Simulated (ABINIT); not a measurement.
# Calcium (Fm-3m): phonons and their coupling to the electrons, part 4 of 5

Aim: phonons of metallic Calcium (Fm-3m) and how strongly they couple to the electrons.

ABINIT 10.8.3; DFT PBE, scalar-relativistic, plane waves, PseudoDojo norm-conserving pseudopotentials.

So far. Step 7 (Interpolated phonon bands): All branches are real along the path. Step 8 (Density of states): At 300 K the heat capacity has reached 97 % of the Dulong-Petit value. The relaxed cell has a = 5.528 Å (conventional setting).

### Step 10. Electron-phonon sums

The double-delta sum over the Fermi surface is done by tetrahedra, which need no width.

Contents of eph.abi:

```
# electron-phonon driver
optdriver 7
eph_task 1
getwfk_filepath "nscfo_WFK"
getddb_filepath "all_DDB"
getdvdb_filepath "all_DVDB"
ddb_ngqpt 4 4 4
eph_intmeth 2
eph_fsewin 0.15
symdynmat 0
dipdip 0
dipquad 0
quadquad 0
ph_ngqpt 12 12 12
ph_nqshift 1
ph_qshift 0.0 0.0 0.0
ph_intmeth 1
ph_smear 3.0 meV
ph_ndivsm 8
ph_nqpath 3
ph_qpath 
    0.0 0.0 0.0
    0.5 0.0 0.5
    0.625 0.25 0.625
prtphdos 0

# basis, mesh and filling
ecut 28.0
ngkpt 24 24 24
nshiftk 1
shiftk 0.0 0.0 0.0
istwfk *1
occopt 7
tsmear 0.01
nband 11
nstep 100
diemac 1000000.0
prtebands 0
prtgsr 0

# cell and atoms
acell 3*1.0 Angstrom
rprim 
    0.0 2.76386458 2.76386458
    2.76386458 0.0 2.76386458
    2.76386458 2.76386458 0.0
ntypat 1
znucl 20
natom 1
typat 1
xred 
    0.0 0.0 0.0
pp_dirpath "./pseudo"
pseudos "Ca.upf"
```

The run is started by

```bash
$ mrgdv merge all_DVDB dfpt_gammao_POT1 dfpt_qo_DS1_POT1 dfpt_qo_DS1_POT2 dfpt_qo_DS2_POT1 dfpt_qo_DS2_POT2 dfpt_qo_DS3_POT1 dfpt_qo_DS4_POT1 dfpt_qo_DS4_POT2 dfpt_qo_DS4_POT3 dfpt_qo_DS5_POT1 dfpt_qo_DS5_POT3 dfpt_qo_DS6_POT1 dfpt_qo_DS7_POT1 dfpt_qo_DS7_POT2
$ OMP_NUM_THREADS=1 mpirun -n 8 abinit eph.abi > eph.log
```

eph.abo, the main output file:

```text
[banners, grids, parts of the stress and lines that vanish by symmetry left out]
- input  file    -> eph.abi
- output file    -> eph.abo
- root for input  files -> ephi
- root for output files -> epho

 Symmetries : space group Fm -3 m (#225); Bravais cF (face-center cubic)
================================================================================
 Values of the parameters that define the memory need of the present run
     intxc =       0    ionmov =       0      iscf =       7    lmnmax =       6
     lnmax =       6     mgfft =      36  mpssoang =       3    mqgrid =    3001
     natom =       1  nloc_mem =       1    nspden =       1   nspinor =       1
    nsppol =       1      nsym =      48    n1xccc =    2501    ntypat =       1
    occopt =       7   xclevel =       2
-    mband =          11        mffmem =           1         mkmem =          52
       mpw =        2044          nfft =       46656          nkpt =         413
================================================================================
================================================================================

--------------------------------------------------------------------------------
------------- Echo of variables that govern the present computation ------------
--------------------------------------------------------------------------------
-
- outvars: echo of selected default values
-   iomode0 =  0 , fftalg0 =312 , wfoptalg0 =  0
-
- outvars: echo of global parameters not present in the input file
-  max_nthreads =    1
-
 -outvars: echo values of preprocessed input variables --------
            acell      1.8897261259E+00  1.8897261259E+00  1.8897261259E+00 Bohr
              amu      4.00780000E+01
        ddb_ngqpt        4    4    4
           dipdip           0
          dipquad           0
             ecut      2.80000000E+01 Hartree
       eph_fsewin      1.50000000E-01 Hartree
-          fftalg         312
           istwfk        1    0    0    0    0    0    0    0    0    0
                         0    0    1    0    0    0    0    0    0    0
                         0    0    0    0    0    0    0    0    0    0
                         0    0    0    0    0    0    0    0    0    0
                         0    0    0    0    0    0    0    0    0    0
                       outvar_i_n : Printing only first  50 k-points.
              ixc     -101130
              kpt      0.00000000E+00  0.00000000E+00  0.00000000E+00
                       4.16666667E-02  0.00000000E+00  0.00000000E+00
                       8.33333333E-02  0.00000000E+00  0.00000000E+00
                       1.25000000E-01  0.00000000E+00  0.00000000E+00
                       [...]
                       outvar_i_n : Printing only first  50 k-points.
         kptrlatt       24    0    0      0   24    0      0    0   24
          kptrlen      1.77272703E+02
P           mkmem          52
            natom           1
            nband          11
            ngfft          36      36      36
             nkpt         413
            nstep         100
             nsym          48
           ntypat           1
              occ      2.000000  2.000000  2.000000  2.000000  2.000000  0.000000
                       0.000000  0.000000  0.000000  0.000000  0.000000
                       2.000000  2.000000  2.000000  2.000000  2.000000  0.000000
                       0.000000  0.000000  0.000000  0.000000  0.000000
                       [...]
                       prtocc : prtvol=0, do not print more k-points.
           occopt           7
        optdriver           7
       ph_intmeth        1
        ph_ndivsm           8
         ph_ngqpt       12   12   12
        ph_nqpath           3
         ph_smear      1.10247967E-04 Hartree
        prtebands           0
           prtgsr           0
         prtphdos           0
         quadquad           0
            rprim      0.0000000000E+00  2.7638645800E+00  2.7638645800E+00
                       2.7638645800E+00  0.0000000000E+00  2.7638645800E+00
                       2.7638645800E+00  2.7638645800E+00  0.0000000000E+00
          spgroup         225
        symdynmat        0
           symrel      1  0  0   0  1  0   0  0  1      -1  0  0   0 -1  0   0  0 -1
                       0 -1  1   0 -1  0   1 -1  0       0  1 -1   0  1  0  -1  1  0
                      -1  0  0  -1  0  1  -1  1  0       1  0  0   1  0 -1   1 -1  0
                       0  1 -1   1  0 -1   0  0 -1       0 -1  1  -1  0  1   0  0  1
                       [...]
            typat      1
              wtk        0.00007    0.00058    0.00058    0.00058    0.00058    0.00058
                         0.00058    0.00058    0.00058    0.00058    0.00058    0.00058
                         0.00029    0.00043    0.00174    0.00174    0.00174    0.00174
                         0.00174    0.00174    0.00174    0.00174    0.00174    0.00174
                       [...]
                       outvars : Printing only first  50 k-points.
            znucl       20.00000

================================================================================

 chkinp: Checking input parameters for consistency.

================================================================================
== DATASET  1 ==================================================================
-   mpi_nproc: 8, omp_nthreads: 1 (-1 if OMP is not activated)

--- !DatasetInfo
iteration_state: {dtset: 1, }
dimensions: {natom: 1, nkpt: 413, mband: 11, nsppol: 1, nspinor: 1, nspden: 1, mpw: 2044, }
cutoff_energies: {ecut:  28.0, pawecutdg:  -1.0, }
electrons: {nelect:   1.00000000E+01, charge:   0.00000000E+00, occopt:   7.00000000E+00, tsmear:   1.00000000E-02, }
meta: {optdriver: 7, eph_task: 1, }
...

 mkfilename: getwfk from: nscfo_WFK

 mkfilename: getddb from: all_DDB

 mkfilename: getdvdb from: all_DVDB

- Reading GS states from WFK file: nscfo_WFK
- Reading DDB from file: all_DDB
- Reading DVDB from file: all_DVDB

  ==== Info on the Cryst% object ====
 Real(R)+Recip(G) space primitive vectors, cartesian coordinates (Bohr,Bohr^-1):
 R(1)=  0.0000000  5.2229471  5.2229471  G(1)= -0.0957314  0.0957314  0.0957314
 R(2)=  5.2229471  0.0000000  5.2229471  G(2)=  0.0957314 -0.0957314  0.0957314
 R(3)=  5.2229471  5.2229471  0.0000000  G(3)=  0.0957314  0.0957314 -0.0957314
 Unit cell volume ucvol=  2.8495539E+02 bohr^3
 Angles (23,13,12)=  6.00000000E+01  6.00000000E+01  6.00000000E+01 degrees
 Time-reversal symmetry is present
 Reduced atomic positions [iatom, xred, symbol]:
    1)    0.0000000  0.0000000  0.0000000  Ca

 DDB file with 8 blocks has been read.
- Cannot find dielectric tensor and Born effective charges in DDB file: all_DDB
 Values initialized with zeros.
- Cannot find quadrupole tensor in DDB file: all_DDB
 Values initialized with zeros.
       Homogeneous q point set in the B.Z.
 Grid q points  :       64
  1)   0.00000000E+00  0.00000000E+00  0.00000000E+00
  2)   2.50000000E-01  0.00000000E+00  0.00000000E+00
  3)   5.00000000E-01  0.00000000E+00  0.00000000E+00
  4)  -2.50000000E-01  0.00000000E+00  0.00000000E+00
  5)   0.00000000E+00  2.50000000E-01  0.00000000E+00
  6)   2.50000000E-01  2.50000000E-01  0.00000000E+00
  7)   5.00000000E-01  2.50000000E-01  0.00000000E+00
  8)  -2.50000000E-01  2.50000000E-01  0.00000000E+00
  9)   0.00000000E+00  5.00000000E-01  0.00000000E+00
 10)   2.50000000E-01  5.00000000E-01  0.00000000E+00
 11)   5.00000000E-01  5.00000000E-01  0.00000000E+00
 12)  -2.50000000E-01  5.00000000E-01  0.00000000E+00
 13)   0.00000000E+00 -2.50000000E-01  0.00000000E+00
 14)   2.50000000E-01 -2.50000000E-01  0.00000000E+00
[...]
58)   2.50000000E-01  5.00000000E-01 -2.50000000E-01
 59)   5.00000000E-01  5.00000000E-01 -2.50000000E-01
 60)  -2.50000000E-01  5.00000000E-01 -2.50000000E-01
 61)   0.00000000E+00 -2.50000000E-01 -2.50000000E-01
 62)   2.50000000E-01 -2.50000000E-01 -2.50000000E-01
 63)   5.00000000E-01 -2.50000000E-01 -2.50000000E-01
 64)  -2.50000000E-01 -2.50000000E-01 -2.50000000E-01

 The interatomic forces have been obtained

--- Pseudopotential description ------------------------------------------------
- pspini: atom type   1  psp file is ./pseudo/Ca.upf

   1.23347192E+02                                ecore*ucvol(ha*bohr**3)
--------------------------------------------------------------------------------

 Linear tetrahedron method.
 Mesh step:  10.0 (meV) with npts: 5704
 From emin: -42.0 to emax:  15.0 (eV)
 Number of k-points in the IBZ: 413
 Fermi level:   3.82052981E+00 (eV)
 Total electron DOS at Fermi level in states/eV:   1.58682722E+00
 Total number of electrons at eF:   10.0

- Writing electron DOS to file: epho_EDOS

 ==== Fermi surface info ====
 FS integration done with tetrahedron method
 Total number of k-points in the full mesh: 13824
 For spin: 1
    Number of BZ k-points close to the Fermi surface: 13824 [100.0 %]
    Maximum number of bands crossing the Fermi level: 6
    min band: 5
    Max band: 10

 q-point =    0.000000E+00    0.000000E+00    0.000000E+00
 Mode number    Frequency (Ha)  Linewidth (Ha)  Lambda(q,n)
    1        0.000000E+00    0.000000E+00    0.000000E+00
    2        0.000000E+00    0.000000E+00    0.000000E+00
    3        0.000000E+00    0.000000E+00    0.000000E+00

 q-point =    2.500000E-01    0.000000E+00    0.000000E+00
 Mode number    Frequency (Ha)  Linewidth (Ha)  Lambda(q,n)
    1        2.404456E-04    1.320715E-07    1.684013E-02
    2        2.404456E-04    1.320735E-07    1.684037E-02
    3        5.222016E-04    3.735478E-06    1.009810E-01

 q-point =    5.000000E-01    0.000000E+00    0.000000E+00
 Mode number    Frequency (Ha)  Linewidth (Ha)  Lambda(q,n)
    1        3.472853E-04    1.316839E-07    8.048776E-03
    2        3.472853E-04    1.316858E-07    8.048892E-03
    3        6.946771E-04    6.252402E-06    9.551041E-02

 q-point =    2.500000E-01    2.500000E-01    0.000000E+00
 Mode number    Frequency (Ha)  Linewidth (Ha)  Lambda(q,n)
    1        4.094970E-04    1.233598E-07    5.423030E-03
    2        4.094970E-04    1.233598E-07    5.423032E-03
    3        5.028156E-04    7.561365E-06    2.204715E-01

 q-point =    5.000000E-01    2.500000E-01    0.000000E+00
 Mode number    Frequency (Ha)  Linewidth (Ha)  Lambda(q,n)
    1        4.777853E-04    4.204068E-07    1.357607E-02
    2        5.265476E-04    5.721470E-07    1.521256E-02
[...]
q-point =   -2.500000E-01    2.500000E-01    0.000000E+00
 Mode number    Frequency (Ha)  Linewidth (Ha)  Lambda(q,n)
[...]
3        6.170447E-04    1.188735E-05    2.301556E-01

 q-point =    5.000000E-01    5.000000E-01    0.000000E+00
 Mode number    Frequency (Ha)  Linewidth (Ha)  Lambda(q,n)
    1        5.812314E-04    1.439790E-07    3.141744E-03
    2        5.812314E-04    1.439790E-07    3.141745E-03
    3        7.495565E-04    3.662066E-06    4.804932E-02

 q-point =   -2.500000E-01    5.000000E-01    2.500000E-01
 Mode number    Frequency (Ha)  Linewidth (Ha)  Lambda(q,n)
    1        4.899445E-04    1.575199E-06    4.837394E-02
    2        6.691818E-04    4.729787E-07    7.786156E-03
    3        6.691818E-04    4.729693E-07    7.786002E-03

 lambda=   0.1422

== END DATASET(S) ==============================================================
================================================================================

 -outvars: echo values of variables after computation
            acell      1.8897261259E+00  1.8897261259E+00  1.8897261259E+00 Bohr
           etotal      0.0000000000E+00
            fcart      0.0000000000E+00  0.0000000000E+00  0.0000000000E+00
           strten      0.0000000000E+00  0.0000000000E+00  0.0000000000E+00
================================================================================
```

Elapsed: 59 s, on 8 MPI ranks of Arm Neoverse V1, shared host; 7.9 min of CPU time.

Read from the output:

```yaml
electron_phonon_coupling_constant: 0.1422
density_of_states_at_the_fermi_level: 1.587 states/eV/cell
logarithmic_mean_frequency_weighted_by_the_coupling: 171.5 K
```

Couplings of single modes at the solved wavevectors; frequencies and widths converted from Hartree. Mode couplings:

| q (fractions) | mode | frequency (cm⁻¹) | lambda | linewidth (GHz) |
| --- | --- | --- | --- | --- |
| 0.25 0 0 | 1 | 52.8 | 0.0168 | 0.87 |
| 0.25 0 0 | 2 | 52.8 | 0.0168 | 0.87 |
| 0.25 0 0 | 3 | 114.6 | 0.101 | 24.58 |
| 0.5 0 0 | 1 | 76.2 | 0.008 | 0.87 |
| 0.5 0 0 | 2 | 76.2 | 0.008 | 0.87 |
| 0.5 0 0 | 3 | 152.5 | 0.0955 | 41.14 |
| 0.25 0.25 0 | 1 | 89.9 | 0.0054 | 0.81 |
| 0.25 0.25 0 | 2 | 89.9 | 0.0054 | 0.81 |
| 0.25 0.25 0 | 3 | 110.4 | 0.2205 | 49.75 |
| 0.5 0.25 0 | 1 | 104.9 | 0.0136 | 2.77 |
| 0.5 0.25 0 | 2 | 115.6 | 0.0152 | 3.76 |
| 0.5 0.25 0 | 3 | 151.4 | 0.0583 | 24.79 |
| -0.25 0.25 0 | 1 | 74 | 0.0641 | 6.5 |
| -0.25 0.25 0 | 2 | 121.4 | 0.0016 | 0.44 |
| -0.25 0.25 0 | 3 | 135.4 | 0.2302 | 78.22 |
| 0.5 0.5 0 | 1 | 127.6 | 0.0031 | 0.95 |
| 0.5 0.5 0 | 2 | 127.6 | 0.0031 | 0.95 |
| 0.5 0.5 0 | 3 | 164.5 | 0.048 | 24.1 |
| -0.25 0.5 0.25 | 1 | 107.5 | 0.0484 | 10.36 |
| -0.25 0.5 0.25 | 2 | 146.9 | 0.0078 | 3.11 |
| -0.25 0.5 0.25 | 3 | 146.9 | 0.0078 | 3.11 |

ω_log is not in the output file: it is worked out here from the mode couplings with the weights of the stars. The run also writes an interpolated α²F; it is smeared by 3 meV, which distorts soft spectra, and is not used here.

λ sums to 0.14 on the q mesh, where the acoustic modes at Γ count as zero; the strongest single coupling, 0.23, is that of mode 3 at q = (-0.25 0.25 0) (the Gaussian sums give totals of 0.097 and 0.089).

(Part 4 of 5 ends here.)

[Host names and launcher messages were left out of these logs when they were recorded.]

[Logs are printed without paths, hosts, clocks, repeated set-up lines and the standing remarks that a program may print on its own settings, such as how far it seeks lower states.]

[Hosts, paths, dates, database ids (printed as entryN), source tags and the programs' standing remarks are cut or masked in the printed files.]
